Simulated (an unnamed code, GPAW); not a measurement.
# PbSeS (model structure) sheet: optical absorption

A sheet has no bulk dielectric constant, so the results for PbSeS (model structure) are given per area. The structure is a model built here, which may or may not match a known phase. The cell is first relaxed with the unnamed code.

Program: GPAW 26.7.0. Level of theory: DFT, RPBE, plane-wave PAW (GPAW data sets), scalar-relativistic, RPA, optical limit. Results are calculated unless marked as measured.

## 1. The starting structure

The cell holds 3 atoms: 1 Pb, 1 Se and 1 S. Cell: a = 3.825 Å, b = 3.825 Å, c = 29.976 Å, α = 90.0°, β = 90.0°, γ = 120.0°. All Sn replaced by Pb in a single layer of SnSeS. Vacuum lies along c. The height across the vacuum is the one that the program set for its solve, not the one typed.

## 2. Relaxation

The structure was built or cut out here, so it is relaxed before any spectrum is computed.

This step: DFT, RPBE, plane-wave PAW, default files, scalar-relativistic, relaxation (unnamed code).

File input.yaml:

```yaml
crystal:
  lattice:
    - [3.8252831424, 5.8e-09, 0.0]
    - [-1.9126415762, 3.3127923751, 0.0]
    - [0.0, 0.0, 19.0352208]
  atoms:
    - { symbol: Pb, position: [0.3333333333, 0.6666666667, 0.49609936] }
    - { symbol: Se, position: [0.0, 0.0, 0.58110632] }
    - { symbol: S, position: [0.6666666667, 0.3333333333, 0.41889368] }
  periodic: [true, true, false]
kpoints:
  mp_grid: { grid: [7, 7, 1] }
scf:
  occupations: { method: fermi_dirac, width: 0.05 }
hamiltonian:
  xc: rpbe
output:
  forces: true
  stress: true
relax:
  f_tol: 0.02
  max_steps: 50
  cell: {}
```

Started as:

```console
$ dft run input.yaml --threads 1 --pin off --max-ram 4096MiB --backend cpu --events-out ev --progress --plain --runs-dir out
```

Numbers of over 12 decimals in the logs are rounded to 6 here.

Log:

```text
Warning: crystal.periodic: the lattice vector that does not repeat stood 0.000° off the slab's normal, 19.035 Å along it as the deck builds it. The run solves the slab on a vector along the normal, 29.976 Å long, with every atom where it was (on the deck's vector they left 15.95 Å outside them, and the widest stretch free of ions among them is 1.62 Å). A fractional position that the run reports is one of the run's ce [...]
crystal.periodic: the lattice vector that does not repeat stood 0.000° off the slab's normal, 19.035 Å along it as the deck builds it. The run solves the slab on a vector along the normal, 29.976 Å long, with every atom where it was (on the deck's vector they left 15.95 Å outside them, and the widest stretch free of ions among them is 1.62 Å). A fractional position that the run reports is one of the run's cell, which [...]
Engine: dft, aarch64-unknown-linux-gnu
Pseudopotentials: kind: paw
Pseudopotential: Pb, paw, valence charge 14, recommended cutoff 420 eV (normal), Pb.paw
Pseudopotential: Se, paw, valence charge 16, recommended cutoff 420 eV (normal), Se.paw
Pseudopotential: S, paw, valence charge 6, recommended cutoff 420 eV (normal), S.paw
Functional definition: RPBE
  parameter kappa = 0.804
  parameter beta = 0.066725
  exchange = rpbe_x(kappa = kappa, mu = beta*pi^2/3)
  correlation = pbe_c(beta = beta)
Crystal: 3 atoms, lattice volume = 379.861 Å³
Basis set: ecut = 420 eV, 7421 PW (Γ), exchange–correlation on 54×54×432 points (8 copies of the dense FFT grid, shifted against one another)
Bands: 22, of which v1, the nominal top of the filled ones, is band 18 counted from 1 (17 counted from 0)
Symmetry: 6 space group operations
Space group: P3m1 (ITA 156), of the structure as read, at distance tolerance 7.2e-5 Å
k-points: 8 of 49 (time reversal used)
Non-local potential: Pb, projectors of the file, l = 0: 2, l = 1: 2, l = 2: 2, l = 3: 2
Non-local potential: Se, projectors of the file, l = 0: 2, l = 1: 2, l = 2: 3, l = 3: 1
Non-local potential: S, projectors of the file, l = 0: 2, l = 1: 2, l = 2: 2
PAW form: soft (Blöchl's): semilocal exchange-correlation on the pseudo side does not see the compensation charge
PAW frozen core: Pb, regenerated for the run's functional, and the local potential with it (the file was generated under x = pbe(κ = 0.804, μ = 0.219515), c = pbe(β = 0.066725))
PAW frozen core: Se, regenerated for the run's functional, and the local potential with it (the file was generated under x = pbe(κ = 0.804, μ = 0.219515), c = pbe(β = 0.066725))
PAW frozen core: S, regenerated for the run's functional, and the local potential with it (the file was generated under x = pbe(κ = 0.804, μ = 0.219515), c = pbe(β = 0.066725))
PAW one-centre angular grid: Pb, 590 points (default); XC on 64 Gauss nodes
PAW one-centre angular grid: Se, 590 points (default); XC on 64 Gauss nodes
PAW one-centre angular grid: S, 110 points (default); XC on 64 Gauss nodes
Initial density: superposition of atomic densities (neutral atoms: chi_scale 0, normalization atom), corrected by the library's trained network
Initial wavefunctions: pseudopotential atomic-orbital guess
Functional: x = rpbe, c = pbe(β = 0.066725)
SCF iter   1: F=—  HF=-18302.153148 eV  |F-HF|=—  |Δ(HF+E_count)|=         —  Δρ=2.18e-3  dr2=1.13e-1  ethr=1.77e-3  ⟨swp⟩=14.1  Hψ=1420  notcnv=0
preconditioner: auto → none  [insulator: Δε(μ)=0.616 eV  Ē_g=13.809 eV  σ=0.050 eV  W_gap=1.00  n_scr=16 (ndim 8)  ℏωp=9.7 eV  f_vac=0.774  D(μ)=0.02/eV (n_scr^D=0)  ε∞_Penn≈1.5]
SCF iter   2: F=—  HF=-18302.329003 eV  |F-HF|=—  |Δ(HF+E_count)|=   1.76e-1  Δρ=6.77e-3  dr2=2.14e0  ethr=3.14e-4  ⟨swp⟩=5.4  Hψ=471  notcnv=0  recentre
preconditioner: auto → LDOS  [insulator: Δε(μ)=0.131 eV  Ē_g=13.872 eV  σ=0.050 eV  W_gap=0.55  n_scr=16 (ndim 8)  ℏωp=9.7 eV  f_vac=0.773  D(μ)=1.07/eV (n_scr^D=6)  ε∞_Penn≈1.5  β→1.0]
SCF iter   3: F=—  HF=-18302.145672 eV  |F-HF|=—  |Δ(HF+E_count)|=   1.83e-1  Δρ=1.23e-3  dr2=2.17e-2  ethr=3.14e-4  ⟨swp⟩=5.1  Hψ=487  notcnv=0
SCF iter   4: F=—  HF=-18302.145735 eV  |F-HF|=—  |Δ(HF+E_count)|=   6.33e-5  Δρ=3.69e-4  dr2=1.46e-3  ethr=6.04e-5  ⟨swp⟩=2.5  Hψ=321  notcnv=0
SCF iter   5: F=—  HF=-18302.145520 eV  |F-HF|=—  |Δ(HF+E_count)|=   2.15e-4  Δρ=1.26e-4  dr2=6.70e-5  ethr=4.05e-6  ⟨swp⟩=3.0  Hψ=302  notcnv=0
SCF iter   6: F=—  HF=-18302.145493 eV  |F-HF|=—  |Δ(HF+E_count)|=   2.72e-5  Δρ=6.89e-5  dr2=5.23e-5  ethr=1.86e-7  ⟨swp⟩=3.0  Hψ=382  notcnv=0
SCF iter   7: F=—  HF=-18302.145475 eV  |F-HF|=—  |Δ(HF+E_count)|=   1.78e-5  Δρ=1.04e-5  dr2=3.70e-7  ethr=1.45e-7  ⟨swp⟩=3.4  Hψ=394  notcnv=0
SCF iter   8: F=—  HF=-18302.145475 eV  |F-HF|=—  |Δ(HF+E_count)|=   3.02e-7  Δρ=7.08e-6  dr2=2.13e-7  ethr=2.78e-10  ⟨swp⟩=8.4  Hψ=977  notcnv=0
SCF iter   9: F=-18302.145475 eV  HF=-18302.145475 eV  |F-HF|=4.05e-8  |Δ(HF+E_count)|=   1.24e-7  Δρ=2.85e-6  dr2=3.20e-8  ethr=2.78e-10  ⟨swp⟩=4.5  Hψ=780  notcnv=0
SCF 1 converged in 9 iterations: F = -18302.145475 eV  dr2 = 3.20e-8
  greatest PAW one-centre occupation: 1.000 electrons in one spin orbital (limit 2), on the Se atom at site 1 (counted from 0), in its partial waves of l = 2
relax step   1: F+E_penalty+E_count = -18302.14547516 eV  Δ(F+E_penalty+E_count) = +0.000e0 eV  max|allowed force component| = 1.097e0 eV/Å  Δτ_max = 0.0000 Å  P = +4.705 N/m  Ω = 379.861 Å³  fix = [c, alpha, beta]  reactions: c +0.000 N/m  (9 SCF iters, dr2 threshold 1.00e-7 eV, accepted)
Crystal: 3 atoms, lattice volume = 390.086 Å³
Basis set: ecut = 420 eV, 7709 PW (Γ), exchange–correlation on 54×54×432 points (8 copies of the dense FFT grid, shifted against one another)
Initial density: handed on by an earlier stage of this run
Initial wavefunctions: those handed on with the density
iter 1 solved again at ethr=1.78e-4 eV; its pass at ethr=3.10e-3 eV (dr2=6.42e-2 eV) is discarded
SCF iter   1: F=—  HF=-18302.285056 eV  |F-HF|=—  |Δ(HF+E_count)|=         —  Δρ=3.88e-3  dr2=6.30e-2  ethr=1.78e-4  ⟨swp⟩=2.5  Hψ=1396  notcnv=0
preconditioner: auto → LDOS  [metal: Δε(μ)=0.109 eV  Ē_g=13.151 eV  σ=0.050 eV  W_gap=0.47  n_scr=16 (ndim 8)  ℏωp=9.6 eV  f_vac=0.761  D(μ)=2.19/eV (n_scr^D=8)  β→1.0]
SCF iter   2: F=—  HF=-18302.273481 eV  |F-HF|=—  |Δ(HF+E_count)|=   1.16e-2  Δρ=1.39e-3  dr2=7.35e-3  ethr=1.75e-4  ⟨swp⟩=3.9  Hψ=395  notcnv=0
SCF iter   3: F=—  HF=-18302.274290 eV  |F-HF|=—  |Δ(HF+E_count)|=   8.09e-4  Δρ=5.00e-4  dr2=3.20e-3  ethr=2.04e-5  ⟨swp⟩=2.8  Hψ=375  notcnv=0
SCF iter   4: F=—  HF=-18302.273985 eV  |F-HF|=—  |Δ(HF+E_count)|=   3.05e-4  Δρ=1.81e-4  dr2=3.71e-4  ethr=8.88e-6  ⟨swp⟩=2.9  Hψ=325  notcnv=0
SCF iter   5: F=—  HF=-18302.273970 eV  |F-HF|=—  |Δ(HF+E_count)|=   1.54e-5  Δρ=6.66e-5  dr2=5.35e-5  ethr=1.03e-6  ⟨swp⟩=2.9  Hψ=291  notcnv=0
SCF iter   6: F=—  HF=-18302.274015 eV  |F-HF|=—  |Δ(HF+E_count)|=   4.50e-5  Δρ=1.32e-5  dr2=2.71e-6  ethr=1.49e-7  ⟨swp⟩=3.1  Hψ=330  notcnv=0
SCF iter   7: F=-18302.274015 eV  HF=-18302.274015 eV  |F-HF|=2.96e-7  |Δ(HF+E_count)|=   2.40e-8  Δρ=3.86e-6  dr2=5.61e-8  ethr=8.33e-10  ⟨swp⟩=4.9  Hψ=979  notcnv=0
SCF 2 converged in 7 iterations: F = -18302.274015 eV  dr2 = 5.61e-8
relax step   2: F+E_penalty+E_count = -18302.27401504 eV  Δ(F+E_penalty+E_count) = -1.285e-1 eV  max|allowed force component| = 5.182e-1 eV/Å  Δτ_max = 0.1938 Å  P = +0.833 N/m  Ω = 390.086 Å³  energy of the carried Pulay correction = -1.726e-4 eV  fix = [c, alpha, beta]  reactions: c +0.000 N/m  (7 SCF iters, dr2 threshold 3.00e-7 eV, accepted)
Crystal: 3 atoms, lattice volume = 405.887 Å³
Basis set: ecut = 420 eV, 7997 PW (Γ), exchange–correlation on 54×54×432 points (8 copies of the dense FFT grid, shifted against one another)
iter 1 solved again at ethr=1.10e-4 eV; its pass at ethr=3.10e-3 eV (dr2=3.97e-2 eV) is discarded
SCF iter   1: F=—  HF=-18302.352741 eV  |F-HF|=—  |Δ(HF+E_count)|=         —  Δρ=1.98e-3  dr2=4.03e-2  ethr=1.10e-4  ⟨swp⟩=2.1  Hψ=1369  notcnv=0
preconditioner: auto → LDOS  [insulator: Δε(μ)=0.274 eV  Ē_g=13.253 eV  σ=0.050 eV  W_gap=0.88  n_scr=16 (ndim 8)  ℏωp=9.4 eV  f_vac=0.769  D(μ)=0.47/eV (n_scr^D=4)  ε∞_Penn≈1.5  β→1.0]
SCF iter   2: F=—  HF=-18302.348109 eV  |F-HF|=—  |Δ(HF+E_count)|=   4.63e-3  Δρ=9.27e-4  dr2=1.54e-2  ethr=1.10e-4  ⟨swp⟩=3.5  Hψ=372  notcnv=0
SCF iter   3: F=—  HF=-18302.346267 eV  |F-HF|=—  |Δ(HF+E_count)|=   1.84e-3  Δρ=2.59e-4  dr2=1.87e-3  ethr=4.29e-5  ⟨swp⟩=3.1  Hψ=343  notcnv=0
SCF iter   4: F=—  HF=-18302.346145 eV  |F-HF|=—  |Δ(HF+E_count)|=   1.23e-4  Δρ=8.01e-5  dr2=4.88e-5  ethr=5.21e-6  ⟨swp⟩=2.5  Hψ=249  notcnv=0
SCF iter   5: F=—  HF=-18302.346197 eV  |F-HF|=—  |Δ(HF+E_count)|=   5.25e-5  Δρ=2.03e-5  dr2=2.89e-6  ethr=1.36e-7  ⟨swp⟩=3.2  Hψ=409  notcnv=0
SCF iter   6: F=-18302.346199 eV  HF=-18302.346199 eV  |F-HF|=2.78e-7  |Δ(HF+E_count)|=   1.65e-6  Δρ=6.46e-6  dr2=2.02e-7  ethr=8.33e-10  ⟨swp⟩=7.2  Hψ=890  notcnv=0
SCF 3 converged in 6 iterations: F = -18302.346199 eV  dr2 = 2.02e-7
relax step   3: F+E_penalty+E_count = -18302.34619908 eV  Δ(F+E_penalty+E_count) = -7.218e-2 eV  max|allowed force component| = 2.101e-1 eV/Å  Δτ_max = 0.0951 Å  P = +0.311 N/m  Ω = 405.887 Å³  energy of the carried Pulay correction = -4.305e-4 eV  fix = [c, alpha, beta]  reactions: c +0.000 N/m  (6 SCF iters, dr2 threshold 3.00e-7 eV, accepted)
[...]
relax step   4: F+E_penalty+E_count = -18302.35298149 eV  Δ(F+E_penalty+E_count) = -6.782e-3 eV  max|allowed force component| = 6.134e-2 eV/Å  Δτ_max = 0.0414 Å  P = +0.091 N/m  Ω = 412.653 Å³  energy of the carried Pulay correction = -5.378e-4 eV  fix = [c, alpha, beta]  reactions: c +0.000 N/m  (5 SCF iters, dr2 threshold 3.00e-7 eV, accepted)
[...]
relax step   5: F+E_penalty+E_count = -18302.35335405 eV  Δ(F+E_penalty+E_count) = -3.726e-4 eV  max|allowed force component| = 1.415e-2 eV/Å  Δτ_max = 0.0066 Å  P = +0.030 N/m  Ω = 412.576 Å³  energy of the carried Pulay correction = -5.366e-4 eV  fix = [c, alpha, beta]  reactions: c +0.000 N/m  (4 SCF iters, dr2 threshold 2.35e-7 eV, accepted)
Initial wavefunctions: pseudopotential atomic-orbital guess (no wavefunctions were taken with the density)
iter 1 solved again at ethr=3.39e-7 eV; its pass at ethr=3.10e-3 eV (dr2=1.22e-4 eV) is discarded
SCF iter   1: F=—  HF=-18302.339516 eV  |F-HF|=—  |Δ(HF+E_count)|=         —  Δρ=2.84e-4  dr2=1.74e-5  ethr=3.39e-7  ⟨swp⟩=5.5  Hψ=1953  notcnv=0
preconditioner: auto → LDOS  [insulator: Δε(μ)=0.382 eV  Ē_g=13.273 eV  σ=0.050 eV  W_gap=0.96  n_scr=16 (ndim 8)  ℏωp=9.3 eV  f_vac=0.770  D(μ)=0.19/eV (n_scr^D=2)  ε∞_Penn≈1.5  β→1.0]
SCF iter   2: F=—  HF=-18302.353770 eV  |F-HF|=—  |Δ(HF+E_count)|=   1.43e-2  Δρ=2.38e-5  dr2=2.38e-5  ethr=4.83e-8  ⟨swp⟩=4.4  Hψ=413  notcnv=0
SCF iter   3: F=—  HF=-18302.353759 eV  |F-HF|=—  |Δ(HF+E_count)|=   1.15e-5  Δρ=1.49e-5  dr2=2.85e-6  ethr=4.83e-8  ⟨swp⟩=2.0  Hψ=221  notcnv=0
SCF iter   4: F=—  HF=-18302.353812 eV  |F-HF|=—  |Δ(HF+E_count)|=   5.31e-5  Δρ=5.27e-6  dr2=6.84e-7  ethr=7.90e-9  ⟨swp⟩=2.9  Hψ=278  notcnv=0
SCF iter   5: F=—  HF=-18302.353812 eV  |F-HF|=—  |Δ(HF+E_count)|=   6.04e-8  Δρ=1.83e-6  dr2=3.52e-8  ethr=1.90e-9  ⟨swp⟩=3.2  Hψ=296  notcnv=0
SCF iter   6: F=—  HF=-18302.353812 eV  |F-HF|=—  |Δ(HF+E_count)|=   5.89e-8  Δρ=5.32e-7  dr2=3.81e-9  ethr=9.77e-11  ⟨swp⟩=2.8  Hψ=283  notcnv=0
SCF iter   7: F=—  HF=-18302.353812 eV  |F-HF|=—  |Δ(HF+E_count)|=  8.29e-10  Δρ=1.88e-7  dr2=4.01e-10  ethr=1.06e-11  ⟨swp⟩=3.4  Hψ=364  notcnv=0
SCF iter   8: F=—  HF=-18302.353812 eV  |F-HF|=—  |Δ(HF+E_count)|=   3.17e-9  Δρ=5.93e-8  dr2=3.22e-11  ethr=1.11e-12  ⟨swp⟩=3.1  Hψ=403  notcnv=0
SCF iter   9: F=-18302.353812 eV  HF=-18302.353812 eV  |F-HF|=8.55e-10  |Δ(HF+E_count)|=  1.56e-10  Δρ=1.69e-8  dr2=1.26e-12  ethr=1.00e-12  ⟨swp⟩=8.8  Hψ=975  notcnv=0
SCF 6 converged in 9 iterations: F = -18302.353812 eV  dr2 = 1.26e-12
relax step   6: F+E_penalty+E_count = -18302.35381169 eV  Δ(F+E_penalty+E_count) = -4.576e-4 eV  max|allowed force component| = 1.406e-2 eV/Å  Δτ_max = 0.0000 Å  P = +0.028 N/m  Ω = 412.576 Å³  fix = [c, alpha, beta]  reactions: c +0.000 N/m  stress off target by 2.76e-2 N/m on what of the cell is left free  SCF on the basis re-selected at this cell (its energy is not comparable with the rows above)  (9 SCF iters)
basis re-selected at this cell: Δ(F+E_penalty+E_count) = -4.576e-4 eV, ΔP = -0.002 N/m vs the last step (what re-selecting the basis moved, of the pressure what is left beyond the Pulay correction that the steps carried, after the strain that the cell walked since its last selection, with what the two solves' SCF thresholds leave and, on support functions, any second-order correction that the steps lacked; it is no m [...]
SCF converged after 9 iterations
Free energy (F): -18302.353812 eV
Harris-Foulkes:  -18302.353812 eV  (|F-HF|=8.55e-10)
Internal energy: -18302.351330 eV  (E = F + TS)
E sigma→0 (E₀):  -18302.352571 eV
Entropy (-TS):   -0.002482 eV (-0.827 meV/atom)
Fermi energy:    -6.076069 eV
--- Per-component energies (eV) ---
  E_band       = -929.246889
  E_kinetic    = 511.203769
  E_local      = -55055.508447  (includes V_loc(G=0)·N_el)
  E_nonlocal   = -216.938800
  E_hartree    = 27136.173969
  E_xc         = -418.433199
  E_vxc        = -312.070933  (∫ρ·V_xc dr)
  E_paw        = -12947.320714  (= ΣΔE_a)
  E_vpaw       = -128.279947  (= ΣTr[D̂ρ^β])
  E_aug_tail   = -0.000515  (compensation charges beyond the density's cutoff)
  E_ewald      = 22688.705699
  E_core_change = -0.233091  (= ΣΔE_core)
  E_smearing   = -0.002482  (= −TS)
  E_closure    = -0.000000  (closes the sum)
  Σ components = -18302.353812   (vs F -18302.353812, Δ=0.00e0)
--- Forces (eV/Å), atoms counted from 1 ---
  atom   1  Pb     0.00000000    -0.00000000     0.01224629
  atom   2  Se     0.00000000    -0.00000000     0.00181028
  atom   3  S      0.00000000     0.00000000    -0.01405619
  max |Σ_I F_I| component: 3.79e-7 eV/Å
--- 2D stress c σ (N/m, compression-positive) ---
        0.027607      -0.000000      -0.000000
        0.000000       0.027607      -0.000000
       -0.000000      -0.000000       0.000000
  P = ½ c Tr σ = 0.0276 N/m
--- Relaxed structure (5 steps of the walk, 5 accepted, 1 SCFs on fresh bases) ---
  F+E_penalty+E_count = -18302.35381169 eV   max|allowed force component| = 1.406e-2 eV/Å   (the final SCF, on the basis selected at the relaxed cell)
  cell:  # Å, volume = 412.5763 Å³
    - [3.986608, 6.030797990454665e-9, 0]
    - [-1.993304, 3.452504, 0]
    - [0, 0, 29.975507]
  atoms:
    - { symbol: Pb, position: [0.333333, 0.666667, 0.314830] }
    - { symbol: Se, position: [7.60370195705516e-19, 1.0386850063358245e-18, 0.371288] }
    - { symbol: S, position: [0.666667, 0.333333, 0.263944] }
```

Run time: 33 s. Hardware: 1 thread of Arm Neoverse V2, shared host; peak memory 0.51 GiB.

With the open boundary the program solves in a cell lengthened to 30.0 Å along the normal; volumes below are of that cell.

The steps of the relaxation:

| step | energy less that of the first step (eV) | largest force component (eV/Å) | volume (Å³) |
| --- | --- | --- | --- |
| 1 | 0.0000 | 1.0974 | 379.86 |
| 2 | -0.1285 | 0.5182 | 390.09 |
| 3 | -0.2007 | 0.2101 | 405.89 |
| 4 | -0.2075 | 0.0613 | 412.65 |
| 5 | -0.2079 | 0.0141 | 412.58 |
| 6* | -0.2083 | 0.0141 | 412.58 |

Relaxation steps marked * repeat the geometry before them on a plane-wave basis chosen anew for their cell, so energy and pressure can jump there.

The run keeps the 6 symmetry operations that it works with, so distortions that break them were not tested.

| cell as run | before | after | change |
| --- | --- | --- | --- |
| a (Å) | 3.825 | 3.987 | +4.2 % |
| b (Å) | 3.825 | 3.987 | +4.2 % |

The atoms that moved most (Å, along periodic axes as changes of fractional coordinates times the final cell, across vacuum about the mean position):

| atom | dx | dy | dz | length |
| --- | --- | --- | --- | --- |
| Se2 | 0.000 | 0.000 | 0.068 | 0.068 |
| S3 | 0.000 | 0.000 | -0.062 | 0.062 |
| Pb1 | 0.000 | 0.000 | -0.006 | 0.006 |

The relaxed structure:

```cif
data_structure
_symmetry_space_group_name_H-M 'P 1'
_symmetry_Int_Tables_number 1
_cell_length_a 3.9866
_cell_length_b 3.9866
_cell_length_c 29.9755
_cell_angle_alpha 90.000
_cell_angle_beta 90.000
_cell_angle_gamma 120.000
_cell_volume 412.58
loop_
_atom_site_label
_atom_site_type_symbol
_atom_site_fract_x
_atom_site_fract_y
_atom_site_fract_z
_atom_site_occupancy
Pb1 Pb 0.33333 0.66667 0.31483 1
Se2 Se 0.00000 0.00000 0.37129 1
S3 S 0.66667 0.33333 0.26394 1
```

The relaxation ends with a largest force component of 0.014 eV/Å.

[end of part 1 of 2]

[Machine, clock and banner lines and Python warnings are left out of the logs.]

[Logs are printed without paths, hosts, clocks, repeated set-up lines and the standing remarks that a program may print on its own settings, such as how far it seeks lower states.]

[Hosts, paths, dates, database ids (printed as entryN), source tags and the programs' standing remarks are cut or masked in the printed files.]
